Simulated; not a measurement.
Te2Pd (P-3m1): converging λ and the resistivity. The structure is trigonal, space group P-3m1 (No. 164). The conventional cell has a = 4.047 Å, b = 4.047 Å, c = 5.059 Å, α = 90.00°, β = 90.00°, γ = 120.00°. Nearest to Te lie 3 Pd at 2.70 Å. Pd has 6 Te at 2.70 Å nearest. Farther neighbours and most contacts between anions are not listed. The calculation used DFT PBEsol, scalar-relativistic, plane waves, PAW, with cutoff 420 eV, 9×9×6 k-mesh, Methfessel-Paxton occupations, smearing width 0.2 eV, 12×12×8 scattering mesh, 3×3×2 q-mesh in one of its runs. The run is PBEsol, q 3×3×2, k 9×9×6, scattering 12×12×8 (k mesh 9×9×6). The coupling constant λ is 0.454, the log mean phonon energy ħω_log is 10.9 meV and the states at the Fermi level are 0.689 states/eV/spin/cell. The Drude plasma energy is 5.76, 5.76, 5.66 eV (xx, yy, zz), the Hall coefficient at 300 K is -22, -22, -19 (field along x, y, z) × 10⁻¹¹ m³/C and the change between its two finest scattering meshes is λ 1680 %, resistivity at 300 K 65 %. The time of that run is 8.1 min. It took 15 runs, 47 min in all on 8 threads of Arm Neoverse V2, shared host (the runs of this entry). Over the 6 runs that ended, ρ(300 K) of Te2Pd (P-3m1) spans 16.8 to 19.8 μΩ cm and λ 0.440 to 0.477; the run with scattering mesh 8×8×8 lies farthest from the median resistivity of 16.9 (+17 %). Spin-disorder or residual scattering, left out here, can add to the phonon part. In doubt: the program doubts the meshes or the phonons of the coupling sums (in some of the runs), which bears on λ, Tc and transport values. The program's warnings: eigensolver not converged and phonon interpolation lacks quadrupole term. The resistivity is not converged: the component that moves most changes by 65 % between the two finest meshes at 300 K. The Sommerfeld coefficient follows from γ = (π²/3) k_B² N(E_F)(1 + λ) with both spins counted, 4.72 with the factor and 3.25 without (mJ/(mol K²), run with k mesh 9×9×6). In the run quoted no mode is imaginary at the wavevectors of the 3×3×2 mesh; another run of the session found or stopped at an imaginary mode. Only scattering by harmonic phonons counts; impurities, grain boundaries and thermal expansion are left out.

[Hosts, paths, dates, database ids (printed as entryN), source tags and the programs' standing remarks are cut or masked in the printed files.]
